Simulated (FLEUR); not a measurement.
# Magnetic state of EuZn2As2 from several starts

Aim: find out whether EuZn2As2 carries moments, and which collinear order costs least.

Calculated with FLEUR MaX-R8.1; PBE with U = 6 eV on Eu f; all-electron FLAPW, Dirac cores, scalar-relativistic bands.

**Measured values to reproduce.**

“Canted antiferromagnetic order in EuZn2As2 single crystals” (2022, pmc:9427830) reports for EuZn2As2, trigonal, by VSM magnetization (single crystal from Sn flux, 2 K): moment (saturation moment per Eu) 7 μB [field-saturated moment, given as a rounded value matching the Eu2+ expectation].

### Step 1. Set-up

Symmetry: P-3m1, No. 164, trigonal system. Conventional cell: a = 4.207 Å, b = 4.207 Å, c = 7.088 Å, α = 90.00°, β = 90.00°, γ = 120.00°. Eu has 6 As at 3.08 Å nearest. Nearest to Zn lie 4 As at 2.53 to 2.59 Å. Nearest to As lie 4 Zn at 2.53 to 2.59 Å and 3 Eu at 3.08 Å. Farther neighbours are not listed.

Coordinates:

```cif
data_structure
_symmetry_space_group_name_H-M 'P-3m1'
_symmetry_Int_Tables_number 164
_cell_length_a 4.2070
_cell_length_b 4.2070
_cell_length_c 7.0876
_cell_angle_alpha 90.000
_cell_angle_beta 90.000
_cell_angle_gamma 120.000
_cell_volume 108.64
loop_
_atom_site_label
_atom_site_type_symbol
_atom_site_symmetry_multiplicity
_atom_site_Wyckoff_symbol
_atom_site_fract_x
_atom_site_fract_y
_atom_site_fract_z
_atom_site_occupancy
Eu1 Eu 1 a 0.00000 0.00000 0.00000 1
Zn1 Zn 2 d 0.66667 0.33333 0.36751 1
As1 As 2 d 0.66667 0.33333 0.73305 1
```

The cell comes from a database of computed structures and need not be the stable phase.

### Step 2. Start 1: ferro +

The parallel start is the test of whether parallel moments hold. A Hubbard U acts on the open shell, since semilocal functionals spread its electrons too much.

The file n_mmp_mat seeds the f occupations with whole cubic orbitals by Hund's first rule, so that the U acts from the first pass. inpgen writes inp.xml from crystal.txt; cutoffs, mixing, functional, smearing and local orbitals are then set in the file. The k list default-1 (kpts.xml, not shown) is a Γ-centred 10×10×6 mesh; where the ranks do not divide the number of points, some are split in two of half the weight.

inp.xml reads:

```
<?xml version="1.0" encoding="UTF-8" standalone="no"?>
<fleurInput fleurInputVersion="0.39">
   <comment>
      EuZn2As2
   </comment>
   <calculationSetup>
      <cutoffs Kmax="3.6" Gmax="10.8" GmaxXC="10.8" numbands="0"/>
      <scfLoop itmax="120" minDistance="0.0001" maxIterBroyd="15" imix="Anderson" alpha="0.05" precondParam="0.0" spinf="2.0" sdNocoIR="T"/>
      <coreElectrons ctail="T" frcor="F" kcrel="0" coretail_lmax="0"/>
      <xcFunctional name="pbe" relativisticCorrections="F"/>
      <magnetism jspins="2"/>
      <soc l_soc="F" theta="0.0" phi="0.0" spav="F"/>
      <expertModes spex="0" secvar="F"/>
      <geometryOptimization l_f="F" forcealpha="1.0" forcemix="BFGS" epsdisp="0.00001" epsforce="0.00001"/>
      <ldaU l_linMix="F" mixParam="0.05" spinf="1.0"/>
   </calculationSetup>
   <cell>
      <bzIntegration valenceElectrons="71.0" mode="hist" fermiSmearingEnergy="0.0055124">
         <kPointListSelection listName="default-1"/>
         <xi:include xmlns:xi="http://www.w3.org/2001/XInclude" href="kpts.xml"> </xi:include>
      </bzIntegration>
      <xi:include xmlns:xi="http://www.w3.org/2001/XInclude" href="sym.xml"> </xi:include>
      <bulkLattice scale="1.0">
         <bravaisMatrix>
            <row-1>    7.9500911685590090    -0.0000000000377945     0.0000000000000000</row-1>
            <row-2>   -3.9750455842606076     6.8849809143768255     0.0000000000000000</row-2>
            <row-3>    0.0000000000000000     0.0000000000000000    13.3936180668266296</row-3>
         </bravaisMatrix>
      </bulkLattice>
   </cell>
   <atomSpecies>
      <species name="Europium (7.001" element="Eu" atomicNumber="63">
         <mtSphere radius="2.8" gridPoints="925" logIncrement="0.014"/>
         <atomicCutoffs lmax="10" lnonsphr="8"/>
         <electronConfig flipSpins="F">
            <coreConfig>(1s1/2) (2s1/2) (2p1/2) (2p3/2) (3s1/2) (3p1/2) (3p3/2) (4s1/2) (3d3/2) (3d5/2) (4p1/2) (4p3/2) (4d3/2) (4d5/2)</coreConfig>
            <valenceConfig>(5s1/2) (5p1/2) (5p3/2) (6s1/2) (4f5/2) (4f7/2)</valenceConfig>
            <stateOccupation state="(4f5/2)" spinUp="3.0" spinDown="0.0"/>
            <stateOccupation state="(4f7/2)" spinUp="4.0" spinDown="0.0"/>
         </electronConfig>
         <energyParameters s="6" p="6" d="5" f="4"/>
         <ldaU l="3" U="6.0" J="0.0" l_amf="F"/>
         <lo type="SCLO" l="0" n="5" eDeriv="0"/>
         <lo type="SCLO" l="1" n="5" eDeriv="0"/>
      </species>
      <species name="Zinc (Zn)" element="Zn" atomicNumber="30">
         <mtSphere radius="2.33" gridPoints="771" logIncrement="0.016"/>
         <atomicCutoffs lmax="8" lnonsphr="6"/>
         <electronConfig flipSpins="F">
            <coreConfig>(1s1/2) (2s1/2) (2p1/2) (2p3/2) (3s1/2) (3p1/2) (3p3/2)</coreConfig>
            <valenceConfig>(4s1/2) (3d3/2) (3d5/2)</valenceConfig>
         </electronConfig>
         <energyParameters s="4" p="4" d="3" f="4"/>
      </species>
      <species name="Arsenic (As)" element="As" atomicNumber="33">
         <mtSphere radius="2.33" gridPoints="771" logIncrement="0.016"/>
         <atomicCutoffs lmax="8" lnonsphr="6"/>
         <electronConfig flipSpins="F">
            <coreConfig>(1s1/2) (2s1/2) (2p1/2) (2p3/2) (3s1/2) (3p1/2) (3p3/2)</coreConfig>
            <valenceConfig>(4s1/2) (3d3/2) (3d5/2) (4p1/2) (4p3/2)</valenceConfig>
            <stateOccupation state="(4p1/2)" spinUp="0.500000" spinDown="0.500000"/>
            <stateOccupation state="(4p3/2)" spinUp="1.000000" spinDown="1.000000"/>
         </electronConfig>
         <energyParameters s="4" p="4" d="3" f="4"/>
      </species>
   </atomSpecies>
   <atomGroups>
      <atomGroup species="Europium (7.001">
         <relPos label="                   1">.0000000000 .0000000000 .0000000000</relPos>
         <force calculate="T" relaxXYZ="TTT"/>
      </atomGroup>
      <atomGroup species="Zinc (Zn)">
         <relPos label="                   2">-1.000/3.000 1.000/3.000 .3675067300</relPos>
         <relPos label="                   3">1.000/3.000 -1.000/3.000 -.3675067300</relPos>
         <force calculate="T" relaxXYZ="TTT"/>
      </atomGroup>
      <atomGroup species="Arsenic (As)">
         <relPos label="                   4">-1.000/3.000 1.000/3.000 -.2669468700</relPos>
         <relPos label="                   5">1.000/3.000 -1.000/3.000 .2669468700</relPos>
         <force calculate="T" relaxXYZ="TTT"/>
      </atomGroup>
   </atomGroups>
   <output dos="F" band="F" slice="F">
      <bandDOS minEnergy="-.5*Htr" maxEnergy="0.5*Htr" sigma="0.015" storeEVData="T"/>
      <plotting iplot="0" polar="F">
         <plot TwoD="T" vec1="  1.0  0.0  0.0" vec2="  0.0  1.0  0.0" vec3="  0.0  0.0  1.0" zero="  0.0  0.0  0.0" file="plot"/>
      </plotting>
      <moessbauerParams electricFieldGradient="F" isomerShift="F" coreHyperfine="F" valenceHyperfine="F"/>
   </output>
</fleurInput>
```

crystal.txt reads:

```
EuZn2As2
&input film=F cartesian=F /
4.20700707106  -0.00000000002  0.00000000000
-2.10350353552  3.64337499744  0.00000000000
0.00000000000  0.00000000000  7.08759745260
1.8897261246
1.0 1.0 1.0

5
63 0.00000000000  0.00000000000  0.00000000000 : 7.001
30 0.66666666667  0.33333333333  0.36750673000
30 0.33333333333  0.66666666667  0.63249327000
33 0.66666666667  0.33333333333  0.73305313000
33 0.33333333333  0.66666666667  0.26694687000

&kpt div1=10 div2=10 div3=6 gamma=T /
```

On the command line:

```sh
OMP_NUM_THREADS=1 inpgen -f crystal.txt > inpgen.log  # inp.xml is then edited as shown
OMP_NUM_THREADS=1 mpirun -n 4 fleur_MPI > fleur.log
```

Log:

```text
Welcome to FLEUR        (www.flapw.de)
      MaX-Release 8.1          (www.max-centre.eu)

 ========== k-point set info ==========
 Selected k-point list: default-1
 k-point list type: mesh
 10 x 10 x 6
 Number of k points: 72

 ------------Calculation Setup---------------------------
 Number of MPI-tasks      :            4
 Number of PE/node        :            4
 Number of OMP-threads    :            1
 k-points in parallel     :            4
 pe's per k-point         :            1
 No of k-point loops      :           18
 Eigenvalue solver        :       lapack
 Number of basis functions:          622
 Approximate size of matrices (H+S) per k-point:         0.006 GB
 --------------------------------------------------------
 Iteration:     1   Distance:       7.50384601 me/bohr^3
 Iteration:     2   Distance:       6.39311790 me/bohr^3
 Iteration:     3   Distance:       3.81680834 me/bohr^3
 Iteration:     4   Distance:       2.06638707 me/bohr^3
 Iteration:     5   Distance:       1.31980196 me/bohr^3
 Iteration:     6   Distance:       0.74064694 me/bohr^3
 Iteration:     7   Distance:       0.39482130 me/bohr^3
 Iteration:     8   Distance:       0.21380171 me/bohr^3
 Iteration:     9   Distance:       0.06837819 me/bohr^3
 Iteration:    10   Distance:       0.05659757 me/bohr^3
 Iteration:    11   Distance:       0.01030538 me/bohr^3
 Iteration:    12   Distance:       0.00593368 me/bohr^3
 Iteration:    13   Distance:       0.00314127 me/bohr^3
 Iteration:    14   Distance:       0.00157826 me/bohr^3
 Iteration:    15   Distance:       0.00132684 me/bohr^3
 Iteration:    16   Distance:       0.00106587 me/bohr^3
 Iteration:    17   Distance:       0.00043003 me/bohr^3
 Iteration:    18   Distance:       0.00016059 me/bohr^3
 Iteration:    19   Distance:       0.00009753 me/bohr^3

 ********************************************************************
 Run finished successfully
 Stop message:
   all done
 ********************************************************************

--- out.xml (last complete iteration) ---
<iteration numberForCurrentRun="   19" overallNumber="   19">
         [... left out ...]
         <bandgap value="0.2745085724" units="eV"/>
         <sumValenceSingleParticleEnergies value="-23.3721413190" units="Htr"/>
         <FermiEnergy value="0.2640391287" units="Htr"/>
         <valenceDensity>
            <mtCharges spin="1">
               <mtCharge atomType="1" total="11.0815331" s="1.0451863" p="2.9344805" d="0.2137258" f="6.8859591"/>
               <mtCharge atomType="2" total="5.3882015" s="0.2736179" p="0.2214980" d="4.8859935" f="0.0057799"/>
               <mtCharge atomType="3" total="6.6899082" s="0.6820144" p="1.0039718" d="4.9989028" f="0.0037921"/>
            </mtCharges>
            <mtCharges spin="2">
               <mtCharge atomType="1" total="4.1256740" s="1.0363415" p="2.9040074" d="0.1649528" f="0.0181554"/>
               <mtCharge atomType="2" total="5.3960798" s="0.2761910" p="0.2256878" d="4.8869746" f="0.0058874"/>
               <mtCharge atomType="3" total="6.7178505" s="0.6860242" p="1.0289814" d="4.9982168" f="0.0034889"/>
            </mtCharges>
            <spinDependentCharge spin="1" total="38.9987784" interstitial="3.7610260" mtSpheres="35.2377525"/>
            <spinDependentCharge spin="2" total="32.0012216" interstitial="3.6476870" mtSpheres="28.3535346"/>
            <totalCharge value="71.0000000000"/>
         </valenceDensity>
         [... left out ...]
         <allElectronCharges>
            <spinDependentCharge spin="1" total="97.9987784" interstitial="3.7633818" mtSpheres="94.2353966"/>
            <spinDependentCharge spin="2" total="91.0012216" interstitial="3.6500467" mtSpheres="87.3511749"/>
            <totalCharge value="188.9999999520"/>
         </allElectronCharges>
         <magneticMomentsInMTSpheres units="muBohr">
            <globalMagMoment atomType="1" vec="0.00000   0.00000   6.95586"/>
            <localMagMoment atomType="1" vec="0.00000   0.00000   6.95586"/>
            <globalMagMoment atomType="2" vec="0.00000   0.00000  -0.00788"/>
            <localMagMoment atomType="2" vec="0.00000   0.00000  -0.00788"/>
            <globalMagMoment atomType="3" vec="0.00000   0.00000  -0.02794"/>
            <localMagMoment atomType="3" vec="0.00000   0.00000  -0.02794"/>
         </magneticMomentsInMTSpheres>
         <moessbauerParams unitsHFF="kG" unitsIS="e/bohr^3" unitsEFG="Htr/bohr^2">
         </moessbauerParams>
         <totalEnergy value="   -18967.0151620890" units="Htr">
            <sumOfEigenvalues value="   -11337.2535131468">
               <coreElectrons value="-11313.8813718278"/>
               <valenceElectrons value="-23.3721413190"/>
            </sumOfEigenvalues>
            <densityCoulombPotentialIntegral value="-30697.4220759259"/>
            <densityEffectivePotentialIntegral value="-31420.7053256269"/>
            <chargeDenXCDenIntegral value="-554.9229049961"/>
            <FockExchangeEnergyValence value="0.0000000000"/>
            <FockExchangeEnergyCore value="0.0000000000"/>
            <atomTypeDependentContributions atomType="1">
               <electronNucleiInteractionDifferentMTs value="13305.0177299609"/>
               <MadelungTerm value="-26.5657009273"/>
            </atomTypeDependentContributions>
            <atomTypeDependentContributions atomType="2">
               <electronNucleiInteractionDifferentMTs value="4321.3104541296"/>
               <MadelungTerm value="-22.2689474254"/>
            </atomTypeDependentContributions>
            <atomTypeDependentContributions atomType="3">
               <electronNucleiInteractionDifferentMTs value="5443.2798584880"/>
               <MadelungTerm value="-29.1371449188"/>
            </atomTypeDependentContributions>
            <dftUCorrection value="-0.7468042400"/>
            <tkbTimesEntropy value="0.0003604509"/>
            <freeEnergy value="-18967.0155225399"/>
            <extrapolationTo0K value="-18967.0153423145"/>
         </totalEnergy>
         <ldaUDensityMatrix>
            <densityMatrixFor spin="1" atomType="1" uIndex="1" l="3" U="6.00000000" J="0.00000000">
               (+0.98322,+0.00000) (+0.00000,+0.00000) (+0.00000,+0.00000) (+0.00000,+0.00059) (+0.00000,+0.00000) (+0.00000,+0.00000) (-0.00111,+0.00000)
               (+0.00000,+0.00000) (+0.98462,+0.00000) (+0.00000,+0.00000) (+0.00000,+0.00000) (+0.00000,-0.00148) (+0.00000,+0.00000) (+0.00000,+0.00000)
               (+0.00000,+0.00000) (+0.00000,+0.00000) (+0.98274,+0.00000) (+0.00000,+0.00000) (+0.00000,+0.00000) (+0.00000,+0.00148) (+0.00000,+0.00000)
               (+0.00000,-0.00059) (+0.00000,+0.00000) (+0.00000,+0.00000) (+0.98480,+0.00000) (+0.00000,+0.00000) (+0.00000,+0.00000) (+0.00000,-0.00059)
               (+0.00000,+0.00000) (+0.00000,+0.00148) (+0.00000,+0.00000) (+0.00000,+0.00000) (+0.98274,+0.00000) (+0.00000,+0.00000) (+0.00000,+0.00000)
               (+0.00000,+0.00000) (+0.00000,+0.00000) (+0.00000,-0.00148) (+0.00000,+0.00000) (+0.00000,+0.00000) (+0.98462,+0.00000) (+0.00000,+0.00000)
               (-0.00111,+0.00000) (+0.00000,+0.00000) (+0.00000,+0.00000) (+0.00000,+0.00059) (+0.00000,+0.00000) (+0.00000,+0.00000) (+0.98322,+0.00000)
            </densityMatrixFor>
            <densityMatrixFor spin="2" atomType="1" uIndex="1" l="3" U="6.00000000" J="0.00000000">
               (+0.00169,+0.00000) (+0.00000,+0.00000) (+0.00000,+0.00000) (+0.00000,+0.00128) (+0.00000,+0.00000) (+0.00000,+0.00000) (+0.00050,+0.00000)
               (+0.00000,+0.00000) (+0.00432,+0.00000) (+0.00000,+0.00000) (+0.00000,+0.00000) (+0.00000,+0.00082) (+0.00000,+0.00000) (+0.00000,+0.00000)
               (+0.00000,+0.00000) (+0.00000,+0.00000) (+0.00209,+0.00000) (+0.00000,+0.00000) (+0.00000,+0.00000) (+0.00000,-0.00082) (+0.00000,+0.00000)
               (+0.00000,-0.00128) (+0.00000,+0.00000) (+0.00000,+0.00000) (+0.00196,+0.00000) (+0.00000,+0.00000) (+0.00000,+0.00000) (+0.00000,-0.00128)
               (+0.00000,+0.00000) (+0.00000,-0.00082) (+0.00000,+0.00000) (+0.00000,+0.00000) (+0.00209,+0.00000) (+0.00000,+0.00000) (+0.00000,+0.00000)
               (+0.00000,+0.00000) (+0.00000,+0.00000) (+0.00000,+0.00082) (+0.00000,+0.00000) (+0.00000,+0.00000) (+0.00432,+0.00000) (+0.00000,+0.00000)
               (+0.00050,+0.00000) (+0.00000,+0.00000) (+0.00000,+0.00000) (+0.00000,+0.00128) (+0.00000,+0.00000) (+0.00000,+0.00000) (+0.00169,+0.00000)
            </densityMatrixFor>
         </ldaUDensityMatrix>
         <ldaUDensityMatrixConvergence>
            <distance spin="1" distance="0.000000"/>
            <distance spin="2" distance="0.000000"/>
         </ldaUDensityMatrixConvergence>
         <densityConvergence units="me/bohr^3">
            <chargeDensity spin="1" distance="0.0000564097"/>
            <chargeDensity spin="2" distance="0.0000623761"/>
            <overallChargeDensity distance="0.0000680663"/>
            <spinDensity distance="0.0000975327"/>
         </densityConvergence>
      </iteration>
```

The job ended after 2.1 min (4 MPI ranks of Arm Neoverse V1, shared host; peak memory 0.37 GiB).

Spin moment in the muffin-tin sphere by atom:

```csv
atom,spin moment in the muffin-tin sphere (μB)
Eu1,6.96
Zn2,-0.01
Zn3,-0.01
As4,-0.03
As5,-0.03
```

This step gave:

```
free energy                                                       : -516118.7853 eV
program's band gap on this mesh (in a metal only a level spacing) : 0.2745 eV
magnetization                                                     : 6.998 μB
final state                                                       : ferromagnetic
```

After 19 cycles the largest moment stands at 6.96 μB.

(Part 1 of 3 ends here.)

[Logs and program files are shortened in this print: banners, set-up blocks, solver, clock and traceback lines can be left out without a mark of their own.]

[Logs are printed without paths, hosts, clocks, repeated set-up lines and the standing remarks that a program may print on its own settings, such as how far it seeks lower states.]

[Hosts, paths, dates, database ids (printed as entryN), source tags and the programs' standing remarks are cut or masked in the printed files.]

[Where a cell is said to come from a database of computed structures, the database is the Materials Project.]
